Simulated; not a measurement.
# V_Al (0) in a 80-atom cell of Al2O3 (R-3c)

Wanted: the geometry of V_Al at charge 0 in Al2O3 (R-3c), and the states that it brings. We take a cell of 80 host atoms with 1 Al taken out.

Calculated with an electronic-structure code; plane-wave PAW DFT, PBEsol; relaxation and single points of a defect supercell.

## Step 1: The structure

The cell holds 79 atoms: 31 Al and 48 O. Cell: a = 10.280 Å, b = 10.280 Å, c = 10.280 Å, α = 55.3°, β = 55.3°, γ = 55.3°. It derives from Al2O3 (space group R-3c). Nearest the centre at fractional (0.426, 0.426, 0.426): O25 at 1.86 Å, O19 at 1.86 Å, O48 at 1.86 Å, O17 at 1.97 Å, O24 at 1.97 Å, O46 at 1.97 Å, Al1 at 2.66 Å, Al32 at 2.80 Å.

Structure file:

```xyz
79
Lattice="4.7739 2.7562 8.6765 -4.7739 2.7562 8.6765 0.0000 -5.5124 8.6765" Properties=species:S:1:pos:R:3 pbc="T T T"
Al    0.0000    0.0000    8.4326
Al    0.0000    0.0000    1.9252
Al    0.0000    0.0000    4.5822
O     0.9268   -1.3781    5.4228
O     1.6569    0.1136    7.5920
O    -1.6569   -0.1136    5.4228
O     0.7301    1.4917    5.4228
O    -0.7301   -1.4917    7.5920
O    -0.9268    1.3781    7.5920
Al    0.0000   -2.7562   12.7708
Al    0.0000   -2.7562   15.4279
Al    0.0000   -2.7562    6.2634
Al    0.0000   -2.7562    8.9205
O     0.9268   -4.1343    9.7611
O     1.6569   -2.6426   11.9302
O    -1.6569   -2.8698    9.7611
O     0.7301   -1.2645    9.7611
O    -0.7301   -4.2479   11.9302
O    -0.9268   -1.3781   11.9302
Al   -2.3869    1.3781   12.7708
Al   -2.3869    1.3781   15.4279
Al   -2.3869    1.3781    6.2634
Al   -2.3869    1.3781    8.9205
O    -1.4601    0.0000    9.7611
O    -0.7301    1.4917   11.9302
O    -4.0438    1.2645    9.7611
O    -1.6569    2.8698    9.7611
O    -3.1170   -0.1136   11.9302
O    -3.3137    2.7562   11.9302
Al   -2.3869   -1.3781   17.1091
Al   -2.3869   -1.3781   19.7662
Al   -2.3869   -1.3781   10.6017
Al   -2.3869   -1.3781   13.2588
O    -1.4601   -2.7562   14.0994
O    -0.7301   -1.2645   16.2685
O    -4.0438   -1.4917   14.0994
O    -1.6569    0.1136   14.0994
O    -3.1170   -2.8698   16.2685
O    -3.3137    0.0000   16.2685
Al    2.3869    1.3781   12.7708
Al    2.3869    1.3781   15.4279
Al    2.3869    1.3781    6.2634
Al    2.3869    1.3781    8.9205
O     3.3137    0.0000    9.7611
O     4.0438    1.4917   11.9302
O     0.7301    1.2645    9.7611
O     3.1170    2.8698    9.7611
O     1.6569   -0.1136   11.9302
O     1.4601    2.7562   11.9302
Al    2.3869   -1.3781   17.1091
Al    2.3869   -1.3781   19.7662
Al    2.3869   -1.3781   10.6017
Al    2.3869   -1.3781   13.2588
O     3.3137   -2.7562   14.0994
O     4.0438   -1.2645   16.2685
O     0.7301   -1.4917   14.0994
O     3.1170    0.1136   14.0994
O     1.6569   -2.8698   16.2685
O     1.4601    0.0000   16.2685
Al    0.0000    2.7562   17.1091
Al    0.0000    2.7562   19.7662
Al    0.0000    2.7562   10.6017
Al    0.0000    2.7562   13.2588
O     0.9268    1.3781   14.0994
O     1.6569    2.8698   16.2685
O    -1.6569    2.6426   14.0994
O     0.7301    4.2479   14.0994
O    -0.7301    1.2645   16.2685
O    -0.9268    4.1343   16.2685
Al    0.0000    0.0000   21.4474
Al    0.0000    0.0000   24.1045
Al    0.0000    0.0000   14.9400
Al    0.0000    0.0000   17.5970
O     0.9268   -1.3781   18.4376
O     1.6569    0.1136   20.6068
O    -1.6569   -0.1136   18.4376
O     0.7301    1.4917   18.4376
O    -0.7301   -1.4917   20.6068
O    -0.9268    1.3781   20.6068
```

The host's dielectric constants go in as inputs: (3.30, 3.30, 3.26) for the electrons alone, (9.72, 9.72, 11.81) with the ions, from a response run on this crystal (DFPT, PBEsol) at that run's own cell.

The cell's shortest repeat is 9.5 Å.

The run is spin-polarised, with the moment locked to 1 μB.

## Step 2: Geometry, PBEsol

Each atom starts 0.05 Å or so off its site in a random direction: a symmetric start keeps its symmetry, and would miss off-centre moves and Jahn–Teller distortions. Forces are taken at one point at (¼, ¼, ¼). The electron count is odd, so at least one spin is unpaired; this run locks the moment at 1 μB.

The input, q0_M1.relax/input.yaml:

```yaml
crystal:
  lattice:
    - [2.38693371, 1.37809682, 4.33826903]
    - [-2.38693371, 1.37809682, 4.33826903]
    - [0.0, -2.75619364, 4.33826903]
  atoms:
    - { symbol: Al, position: [0.64792089, 0.64792089, 0.64792089] }
    - { symbol: Al, position: [0.85207911, 0.85207911, 0.85207911] }
    - { symbol: Al, position: [0.14792089, 0.14792089, 0.14792089] }
    - { symbol: Al, position: [0.35207911, 0.35207911, 0.35207911] }
    - { symbol: O, position: [0.44414023, 0.05585977, 0.75] }
    - { symbol: O, position: [0.94414023, 0.25, 0.55585977] }
    - { symbol: O, position: [0.05585977, 0.75, 0.44414023] }
    - { symbol: O, position: [0.75, 0.44414023, 0.05585977] }
    - { symbol: O, position: [0.25, 0.55585977, 0.94414023] }
    - { symbol: O, position: [0.55585977, 0.94414023, 0.25] }
  supercell: [2, 2, 2]
  defects: [{ vacancy: 1 }]
basis:
  ecutwfc: 420
  xc_grid: 2
hamiltonian:
  xc: pbesol
kpoints:
  mp_grid: { grid: [1, 1, 1], shift: [0.25, 0.25, 0.25] }
magnetization:
  spin_polarized: true
  initial_magnetization: 1
  spin_locking: { lock_magnetization: hard }
scf:
  occupations: { method: fixed }
  max_iter: 60
output:
  forces: true
  charged_corrections: { epsilon: [3.3, 3.3, 3.26], static_epsilon: [9.72, 9.72, 11.81] }
relax:
  f_tol: 0.02
  max_steps: 80
  random_displacement: { amplitude: 0.05, seed: 9090 }
checkpoint:
  write: "../q0_M1.relax.run"
  compress: false
  write_wavefunctions: true
  write_every: 100000
```

On the command line:

```console
$ dft run input.yaml --threads 8 --pin off --max-ram 22609MiB --backend cpu --events-out ev --progress --plain --runs-dir out
```

Numbers of over 12 decimals in the logs are rounded to 6 here.

The program printed:

```text
[... repeated set-up lines and file paths are left out, and long positions are rounded to six places ...]
Engine: dft, aarch64-unknown-linux-gnu
Pseudopotentials: kind: paw
Pseudopotential: Al, paw, valence charge 3, recommended cutoff 420 eV (normal), Al.paw
Pseudopotential: O, paw, valence charge 6, recommended cutoff 420 eV (normal), O.paw
Functional definition: PBEsol
  exchange = pbesol_x
  correlation = pbesol_c
Crystal: 79 atoms, lattice volume = 684.980 Å³
Basis set: ecut = 420 eV, 13367 PW (Γ), exchange–correlation on 144×144×144 points (8 copies of the dense FFT grid, shifted against one another)
Bands: 270, of which v1, the nominal top of the filled ones, is band 191 counted from 1 (190 counted from 0)
Symmetry: 1 space group operations
k-points: 1
Non-local potential: Al, projectors of the file, l = 0: 2, l = 1: 2, l = 2: 1
Non-local potential: O, projectors of the file, l = 0: 2, l = 1: 2, l = 2: 1
PAW form: soft (Blöchl's): semilocal exchange-correlation on the pseudo side does not see the compensation charge
PAW frozen core: Al, regenerated for the run's functional, and the local potential with it (the file was generated under x = pbe(κ = 0.804, μ = 0.219515), c = pbe(β = 0.066725))
PAW frozen core: O, regenerated for the run's functional, and the local potential with it (the file was generated under x = pbe(κ = 0.804, μ = 0.219515), c = pbe(β = 0.066725))
PAW one-centre angular grid: Al, 110 points (default); XC on 64 Gauss nodes
PAW one-centre angular grid: O, 110 points (default); XC on 64 Gauss nodes
Initial density: superposition of atomic densities (chi_scale 0.1, normalization cell, long waves kept (reshape's long-wave potential 0.24 eV rms))
Starting moments: Σ|m| = 1 μB on 79 of 79 sites
Initial wavefunctions: pseudopotential atomic-orbital guess
Functional: x = pbesol(κ = 0.804, μ = 0.123457), c = pbesol(β = 0.046)
SCF iter   1: F=—  HF=-43316.563288 eV  |F-HF|=—  |Δ(HF+E_count)|=         —  Δρ=6.06e-2 (↑5.94e-2 ↓6.06e-2)  dr2=9.60e1  dr2_m=4.05e-1  M=1.000 μB ∫|m|=1.020 μB  β_m=0.30  ethr=3.10e-3  ⟨swp⟩=5.0  Hψ=1628  notcnv=0  defer=154
preconditioner: auto → Resta (q_TF=auto, 2.474 Å⁻¹)  ε∞=3.4  [insulator: Δε(μ)=0.138 eV  Ē_g=18.062 eV  n_scr=174 (ndim 8)  ℏωp=27.7 eV  f_vac=0.000  ε∞_Penn≈3.4]
spin=Collinear: Resta preconditioning applied to the charge; magnetization (m = ρ↑ − ρ↓) channel mixes plain (no charge-response kernel on spin).
SCF iter   2: F=—  HF=-43298.668070 eV  |F-HF|=—  |Δ(HF+E_count)|=    1.79e1  Δρ=4.19e-2 (↑3.50e-2 ↓4.19e-2)  dr2=4.41e1  dr2_m=3.84e-1  M=1.000 μB ∫|m|=1.037 μB  β_m=0.37  ethr=3.10e-3  ⟨swp⟩=3.0  Hψ=922  notcnv=0  defer=154
SCF iter   3: F=—  HF=-43294.982558 eV  |F-HF|=—  |Δ(HF+E_count)|=    3.69e0  Δρ=3.44e-2 (↑2.84e-2 ↓3.44e-2)  dr2=2.71e1  dr2_m=3.17e-1  M=1.000 μB ∫|m|=1.058 μB  β_m=0.36  ethr=3.10e-3  ⟨swp⟩=3.0  Hψ=889  notcnv=0  defer=155
SCF iter   4: F=—  HF=-43293.432315 eV  |F-HF|=—  |Δ(HF+E_count)|=    1.55e0  Δρ=3.37e-2 (↑2.39e-2 ↓3.37e-2)  dr2=2.51e1  dr2_m=2.69e-1  M=1.000 μB ∫|m|=1.136 μB  β_m=0.32  ethr=3.10e-3  ⟨swp⟩=2.5  Hψ=639  notcnv=0  defer=155
SCF iter   5: F=—  HF=-43291.601697 eV  |F-HF|=—  |Δ(HF+E_count)|=    1.83e0  Δρ=2.35e-2 (↑2.34e-2 ↓2.35e-2)  dr2=1.46e1  dr2_m=2.76e-1  M=1.000 μB ∫|m|=1.094 μB  β_m=0.38  ethr=3.10e-3  ⟨swp⟩=2.0  Hψ=569  notcnv=0  defer=154
SCF iter   6: F=—  HF=-43291.566840 eV  |F-HF|=—  |Δ(HF+E_count)|=   3.49e-2  Δρ=2.35e-2 (↑2.17e-2 ↓2.35e-2)  dr2=1.65e1  dr2_m=1.40e-1  M=1.000 μB ∫|m|=1.096 μB  β_m=0.22  ethr=3.10e-3  ⟨swp⟩=2.0  Hψ=407  notcnv=0  defer=155
SCF iter   7: F=—  HF=-43292.399004 eV  |F-HF|=—  |Δ(HF+E_count)|=   8.32e-1  Δρ=3.25e-2 (↑2.19e-2 ↓3.25e-2)  dr2=2.55e1  dr2_m=4.13e-1  M=1.000 μB ∫|m|=1.117 μB  β_m=0.26  ethr=3.10e-3  ⟨swp⟩=2.0  Hψ=572  notcnv=0  defer=154
SCF iter   8: F=—  HF=-43291.312562 eV  |F-HF|=—  |Δ(HF+E_count)|=    1.09e0  Δρ=2.59e-2 (↑2.10e-2 ↓2.59e-2)  dr2=1.70e1  dr2_m=4.28e-1  M=1.000 μB ∫|m|=1.136 μB  β_m=0.26  ethr=3.10e-3  ⟨swp⟩=2.0  Hψ=393  notcnv=0  defer=151
SCF iter   9: F=—  HF=-43290.680454 eV  |F-HF|=—  |Δ(HF+E_count)|=   6.32e-1  Δρ=1.61e-2 (↑1.21e-2 ↓1.61e-2)  dr2=6.56e0  dr2_m=9.34e-2  M=1.000 μB ∫|m|=1.287 μB  β_m=0.26  ethr=3.10e-3  ⟨swp⟩=2.0  Hψ=474  notcnv=0  defer=151
SCF iter  10: F=—  HF=-43290.917489 eV  |F-HF|=—  |Δ(HF+E_count)|=   2.37e-1  Δρ=1.71e-2 (↑1.36e-2 ↓1.71e-2)  dr2=7.22e0  dr2_m=2.23e-1  M=1.000 μB ∫|m|=1.409 μB  β_m=0.24  ethr=1.72e-3  ⟨swp⟩=2.0  Hψ=480  notcnv=0  defer=151
SCF iter  11: F=—  HF=-43290.742060 eV  |F-HF|=—  |Δ(HF+E_count)|=   1.75e-1  Δρ=1.22e-2 (↑1.18e-2 ↓1.22e-2)  dr2=2.98e0  dr2_m=3.37e-1  M=1.000 μB ∫|m|=1.915 μB  β_m=0.22  ethr=1.72e-3  ⟨swp⟩=2.0  Hψ=474  notcnv=0  defer=151
SCF iter  12: F=—  HF=-43290.669511 eV  |F-HF|=—  |Δ(HF+E_count)|=   7.25e-2  Δρ=1.24e-2 (↑1.05e-2 ↓1.24e-2)  dr2=1.80e0  dr2_m=4.89e-1  M=1.000 μB ∫|m|=2.453 μB  β_m=0.68  ethr=7.81e-4  ⟨swp⟩=1.5  Hψ=390  notcnv=0  defer=151
SCF iter  13: F=—  HF=-43290.726574 eV  |F-HF|=—  |Δ(HF+E_count)|=   5.71e-2  Δρ=1.02e-2 (↑1.00e-2 ↓1.02e-2)  dr2=1.54e0  dr2_m=3.64e-1  M=1.000 μB ∫|m|=2.601 μB  β_m=0.36  ethr=4.73e-4  ⟨swp⟩=2.0  Hψ=391  notcnv=0  defer=151
SCF iter  14: F=—  HF=-43290.786413 eV  |F-HF|=—  |Δ(HF+E_count)|=   5.98e-2  Δρ=8.61e-3 (↑8.61e-3 ↓7.04e-3)  dr2=1.07e0  dr2_m=1.80e-1  M=1.000 μB ∫|m|=2.688 μB  β_m=0.74  ethr=4.05e-4  ⟨swp⟩=2.0  Hψ=479  notcnv=0  defer=151
SCF iter  15: F=—  HF=-43290.827393 eV  |F-HF|=—  |Δ(HF+E_count)|=   4.10e-2  Δρ=1.01e-2 (↑6.65e-3 ↓1.01e-2)  dr2=1.65e0  dr2_m=1.41e-1  M=1.000 μB ∫|m|=2.731 μB  β_m=0.28  ethr=2.80e-4  ⟨swp⟩=2.0  Hψ=548  notcnv=0  defer=155
SCF iter  16: F=—  HF=-43290.819192 eV  |F-HF|=—  |Δ(HF+E_count)|=   8.20e-3  Δρ=1.02e-2 (↑5.18e-3 ↓1.02e-2)  dr2=1.88e0  dr2_m=9.50e-2  M=1.000 μB ∫|m|=2.772 μB  β_m=0.55  ethr=2.80e-4  ⟨swp⟩=2.0  Hψ=481  notcnv=0  defer=155
SCF iter  17: F=—  HF=-43290.725999 eV  |F-HF|=—  |Δ(HF+E_count)|=   9.32e-2  Δρ=6.48e-3 (↑6.15e-3 ↓6.48e-3)  dr2=1.26e0  dr2_m=3.62e-2  M=1.000 μB ∫|m|=2.877 μB  β_m=0.48  ethr=2.80e-4  ⟨swp⟩=2.0  Hψ=627  notcnv=0  defer=154
SCF iter  18: F=—  HF=-43290.890838 eV  |F-HF|=—  |Δ(HF+E_count)|=   1.65e-1  Δρ=2.22e-2 (↑1.43e-2 ↓2.22e-2)  dr2=8.76e0  dr2_m=4.81e-1  M=1.000 μB ∫|m|=1.923 μB  β_m=0.21  ethr=2.80e-4  ⟨swp⟩=2.0  Hψ=540  notcnv=0  defer=155  recentre
SCF iter  19: F=—  HF=-43290.712915 eV  |F-HF|=—  |Δ(HF+E_count)|=   1.78e-1  Δρ=4.17e-3 (↑3.26e-3 ↓4.17e-3)  dr2=1.74e-1  dr2_m=5.01e-2  M=1.000 μB ∫|m|=2.718 μB  β_m=0.24  ethr=2.80e-4  ⟨swp⟩=2.0  Hψ=624  notcnv=0  defer=155
[...]
relax step   5: F+E_penalty+E_count = -43293.54355598 eV  Δ(F+E_penalty+E_count) = -4.586e-2 eV  max|allowed force component| = 9.818e-2 eV/Å  Δτ_max = 0.0366 Å  (19 SCF iters, accepted)
relax step   6: F+E_penalty+E_count = -43293.52400745 eV  Δ(F+E_penalty+E_count) = +1.955e-2 eV  max|allowed force component| = 2.082e-1 eV/Å  Δτ_max = 0.0420 Å  (18 SCF iters, dr2 threshold 6.02e-7 eV, rejected (line search))
relax step   7: F+E_penalty+E_count = -43293.54506696 eV  Δ(F+E_penalty+E_count) = -1.511e-3 eV  max|allowed force component| = 7.810e-2 eV/Å  Δτ_max = 0.0157 Å  (21 SCF iters, accepted)
relax step   8: F+E_penalty+E_count = -43293.54740302 eV  Δ(F+E_penalty+E_count) = -2.336e-3 eV  max|allowed force component| = 3.883e-2 eV/Å  Δτ_max = 0.0086 Å  (11 SCF iters, dr2 threshold 1.10e-6 eV, accepted)
SCF iter   1: F=—  HF=-43293.547591 eV  |F-HF|=—  |Δ(HF+E_count)|=         —  Δρ=5.10e-4 (↑3.25e-4 ↓5.10e-4)  dr2=3.60e-3  dr2_m=5.29e-4  M=1.000 μB ∫|m|=2.837 μB  β_m=0.30  ethr=5.85e-6  ⟨swp⟩=5.0  Hψ=1028  notcnv=0  defer=155
SCF iter   2: F=—  HF=-43293.548944 eV  |F-HF|=—  |Δ(HF+E_count)|=   1.35e-3  Δρ=2.62e-3 (↑7.73e-4 ↓2.62e-3)  dr2=6.89e-2  dr2_m=1.09e-2  M=1.000 μB ∫|m|=2.837 μB  β_m=0.18  ethr=9.46e-7  ⟨swp⟩=2.0  Hψ=564  notcnv=0  defer=151  recentre
SCF iter   3: F=—  HF=-43293.547520 eV  |F-HF|=—  |Δ(HF+E_count)|=   1.42e-3  Δρ=4.09e-4 (↑1.56e-4 ↓4.09e-4)  dr2=1.77e-3  dr2_m=2.77e-4  M=1.000 μB ∫|m|=2.837 μB  β_m=0.14  ethr=9.46e-7  ⟨swp⟩=2.0  Hψ=540  notcnv=0  defer=151
SCF iter   4: F=—  HF=-43293.547492 eV  |F-HF|=—  |Δ(HF+E_count)|=   2.75e-5  Δρ=1.31e-4 (↑1.08e-4 ↓1.31e-4)  dr2=2.57e-4  dr2_m=3.78e-5  M=1.000 μB ∫|m|=2.836 μB  β_m=0.18  ethr=4.65e-7  ⟨swp⟩=1.0  Hψ=389  notcnv=0  defer=151
SCF iter   5: F=—  HF=-43293.547461 eV  |F-HF|=—  |Δ(HF+E_count)|=   3.14e-5  Δρ=1.46e-4 (↑4.98e-5 ↓1.46e-4)  dr2=2.24e-4  dr2_m=3.42e-5  M=1.000 μB ∫|m|=2.837 μB  β_m=0.17  ethr=6.74e-8  ⟨swp⟩=1.0  Hψ=389  notcnv=0  defer=151
SCF iter   6: F=—  HF=-43293.547451 eV  |F-HF|=—  |Δ(HF+E_count)|=   1.05e-5  Δρ=7.04e-5 (↑2.27e-5 ↓7.04e-5)  dr2=5.08e-5  dr2_m=7.80e-6  M=1.000 μB ∫|m|=2.836 μB  β_m=0.20  ethr=5.87e-8  ⟨swp⟩=1.0  Hψ=389  notcnv=0  defer=151
SCF iter   7: F=—  HF=-43293.547950 eV  |F-HF|=—  |Δ(HF+E_count)|=   4.99e-4  Δρ=1.61e-5 (↑1.18e-5 ↓1.61e-5)  dr2=3.66e-6  dr2_m=3.01e-7  M=1.000 μB ∫|m|=2.836 μB  β_m=0.30  ethr=1.33e-8  ⟨swp⟩=1.0  Hψ=389  notcnv=0  defer=151
SCF iter   8: F=—  HF=-43293.547950 eV  |F-HF|=—  |Δ(HF+E_count)|=   3.17e-7  Δρ=2.66e-5 (↑5.44e-6 ↓2.66e-5)  dr2=6.95e-6  dr2_m=1.03e-6  M=1.000 μB ∫|m|=2.836 μB  β_m=0.30  ethr=9.61e-10  ⟨swp⟩=2.5  Hψ=730  notcnv=0  defer=151
SCF iter   9: F=—  HF=-43293.547949 eV  |F-HF|=—  |Δ(HF+E_count)|=   1.28e-7  Δρ=1.66e-5 (↑3.21e-6 ↓1.66e-5)  dr2=2.60e-6  dr2_m=4.21e-7  M=1.000 μB ∫|m|=2.836 μB  β_m=0.34  ethr=9.61e-10  ⟨swp⟩=2.0  Hψ=391  notcnv=0  defer=151
SCF iter  10: F=—  HF=-43293.547949 eV  |F-HF|=—  |Δ(HF+E_count)|=   2.63e-8  Δρ=1.22e-5 (↑1.53e-6 ↓1.22e-5)  dr2=1.38e-6  dr2_m=2.27e-7  M=1.000 μB ∫|m|=2.836 μB  β_m=0.50  ethr=6.82e-10  ⟨swp⟩=1.0  Hψ=389  notcnv=0  defer=151
SCF iter  11: F=-43293.547949 eV  HF=-43293.547949 eV  |F-HF|=1.16e-8  |Δ(HF+E_count)|=   2.31e-8  Δρ=1.18e-6 (↑6.07e-7 ↓1.18e-6)  dr2=1.68e-8  dr2_m=1.97e-9  M=1.000 μB ∫|m|=2.836 μB  ethr=2.62e-11  ⟨swp⟩=2.0  Hψ=1317  notcnv=0
SCF 9 converged in 11 iterations: F = -43293.547949 eV  dr2 = 1.68e-8
relax step   9: F+E_penalty+E_count = -43293.54794939 eV  Δ(F+E_penalty+E_count) = -5.464e-4 eV  max|allowed force component| = 1.133e-2 eV/Å  Δτ_max = 0.0028 Å  (11 SCF iters, accepted)
NSCF: frozen V_eff on 1 k-points
the band table was solved once a step of the walk had ended and its energy, with any forces and stress, was formed, with the checks that follow a solve (2843 applications of the Hamiltonian). They found nothing against the state; [...]
SCF converged after 11 iterations
Stability checked in part: among states of this total moment the steps that led to this state did not find it unstable. No probe was made; neither looks for a lower state of another moment (fixed_total_moment; see scf.lower_state_search)
Magnetization: 1.0000 μB (191.0000 up, 190.0000 down)
Absolute magnetization: 2.8450 μB (∫|ρ↑−ρ↓|, with the PAW one-centre terms)
Spin contamination: 0.9361 ħ² per cell (⟨S²⟩ above its minimum at these occupations)
Per-site moments (μB) at R_I (Å): [(-0.000640049, 0.775155), (-4.13960576565847e-5, 0.765380), (-1.485729798781407e-5, 0.765330), [... 76 left out ...]
Free energy (F): -43293.547949 eV
Harris-Foulkes:  -43293.547949 eV  (|F-HF|=1.16e-8)
Internal energy: -43293.547949 eV  (E = F + TS)
E sigma→0 (E₀):  -43293.547949 eV
Fermi energy:    7.490912 (↑ 7.405377, ↓ 7.490912) eV
--- Per-component energies (eV) ---
  E_band       = 343.904574
  E_kinetic    = 9385.181366
  E_local      = -16073.986481  (includes V_loc(G=0)·N_el)
  E_nonlocal   = 2607.212093
  E_hartree    = 5892.176205
  E_xc         = -4798.805994
  E_vxc        = -5500.059116  (∫ρ·V_xc dr)
  E_paw        = -21438.146867  (= ΣΔE_a)
  E_vpaw       = -1858.916001  (= ΣTr[D̂ρ^β])
  E_aug_tail   = 0.120803  (compensation charges beyond the density's cutoff)
  E_ewald      = -18869.586204
  E_core_change = 2.287129  (= ΣΔE_core)
  E_smearing   = -0.000000  (= −TS)
  E_closure    = -0.000000  (closes the sum)
  Σ components = -43293.547949   (vs F -43293.547949, Δ=0.00e0)
--- Forces (eV/Å), atoms counted from 1 ---
  atom   1  Al    -0.00349967     0.00341287     0.00015566
  atom   2  Al    -0.00003823     0.00259936     0.00209158
  [... 14 atoms left out ...]
  atom  17  O      0.00893368    -0.00327391     0.00908781
  [... 1 atom left out ...]
  atom  19  O      0.01120654    -0.00522604     0.00912529
  [... 4 atoms left out ...]
  atom  24  O      0.00157723     0.00794537    -0.00276583
  atom  25  O     -0.00204839    -0.00484666     0.00404694
  [... 6 atoms left out ...]
  atom  32  Al    -0.00412525     0.00262914    -0.00223524
  [... 13 atoms left out ...]
  atom  46  O      0.00176233     0.00174506     0.00040873
  [... 1 atom left out ...]
  atom  48  O     -0.00287838     0.01132880     0.00220682
  [... 3 atoms left out ...]
  atom  52  Al    -0.00766987    -0.00764265    -0.00138532
  [... 9 atoms left out ...]
  atom  62  Al     0.00786916     0.00246186    -0.00477663
  [... 17 atoms left out ...]
  max |Σ_I F_I| component: 3.80e-5 eV/Å
--- Band table (eV) ---
  k-point 0 ↑: bands = ["-11.8475", "-11.3268", "-10.9387", "-10.9071", [... 262 left out ...] "20.2918", "20.3178", "20.3960", "20.4525"]
  k-point 0 ↓: bands = ["-11.8294", "-11.3077", "-10.9122", "-10.8910", [... 262 left out ...] "20.3030", "20.3296", "20.4025", "20.4594"]
--- Relaxed structure (9 steps of the walk, 7 accepted, 0 SCFs on fresh bases) ---
  F+E_penalty+E_count = -43293.54794939 eV   max|allowed force component| = 1.133e-2 eV/Å
  atoms:
    - { symbol: Al, position: [0.330557, 0.330246, 0.327606] }
    - { symbol: Al, position: [0.074995, 0.073468, 0.073067] }
    [... 14 atoms left out ...]
    - { symbol: O, position: [0.371208, 0.209767, 0.531996] }
    [... 1 atom left out ...]
    - { symbol: O, position: [0.259245, 0.473845, 0.644154] }
    [... 4 atoms left out ...]
    - { symbol: O, position: [0.212222, 0.533117, 0.368260] }
    - { symbol: O, position: [0.475390, 0.644873, 0.256616] }
    [... 6 atoms left out ...]
    - { symbol: Al, position: [0.085243, 0.570255, 0.564854] }
    [... 13 atoms left out ...]
    - { symbol: O, position: [0.534736, 0.369659, 0.207240] }
    [... 1 atom left out ...]
    - { symbol: O, position: [0.643434, 0.258910, 0.474496] }
    [... 3 atoms left out ...]
    - { symbol: Al, position: [0.568142, 0.083379, 0.569651] }
    [... 9 atoms left out ...]
    - { symbol: Al, position: [0.571676, 0.565882, 0.082734] }
    [... 17 atoms left out ...]
```

Run time: 2.4 min. Hardware: 8 threads of Arm Neoverse V2, shared host; peak memory 2.3 GiB.

The steps of the relaxation:

| step | energy less that of the first step (eV) | largest force component (eV/Å) |
| --- | --- | --- |
| 1 | 0.0000 | 2.3986 |
| 2 | -1.6990 | 1.8817 |
| 3 | -2.7505 | 0.2315 |
| 4 | -2.7457 | 0.3863 |
| 5 | -2.7964 | 0.0982 |
| 6 | -2.7768 | 0.2082 |
| 7 | -2.7979 | 0.0781 |
| 8 | -2.8002 | 0.0388 |
| 9 | -2.8007 | 0.0113 |

Relaxation steps 4, 6 were tried and not accepted.

The atoms that moved most (Å, from the sites as typed, ahead of the random displacement, the mean shift of all atoms taken out):

```csv
atom,dx,dy,dz,length
O25,-0.086,0.174,0.021,0.196
O19,-0.104,-0.159,0.024,0.192
O48,0.172,-0.022,0.020,0.175
Al1,-0.005,0.008,0.148,0.148
O46,0.051,0.079,-0.112,0.146
O17,0.034,-0.074,-0.100,0.129
O24,-0.079,0.017,-0.095,0.124
Al32,0.065,0.064,-0.009,0.092
```

The largest force component ends at 0.0113 eV/Å, within the tolerance of 0.02 eV/Å. The energy fell by 2.80 eV, counted from the randomly displaced start.

Neighbours of the ideal centre at the end:

```csv
atom,distance (Å)
O48,2.030
O19,2.032
O25,2.046
O24,2.094
O17,2.102
O46,2.129
Al1,2.514
Al32,2.706
Al52,2.722
Al62,2.726
```

(Continued in part 2 of 2.)

[Logs are printed without paths, hosts, clocks, repeated set-up lines and the standing remarks that a program may print on its own settings, such as how far it seeks lower states.]

[Hosts, paths, dates, database ids (printed as entryN), source tags and the programs' standing remarks are cut or masked in the printed files.]

[A defect's name tells the site on which it was built; relaxed atoms can leave that site.]

[For some hosts the program warned that the k-mesh of the response run may be too coarse for force constants and the static dielectric constant; such warnings are not shown here.]
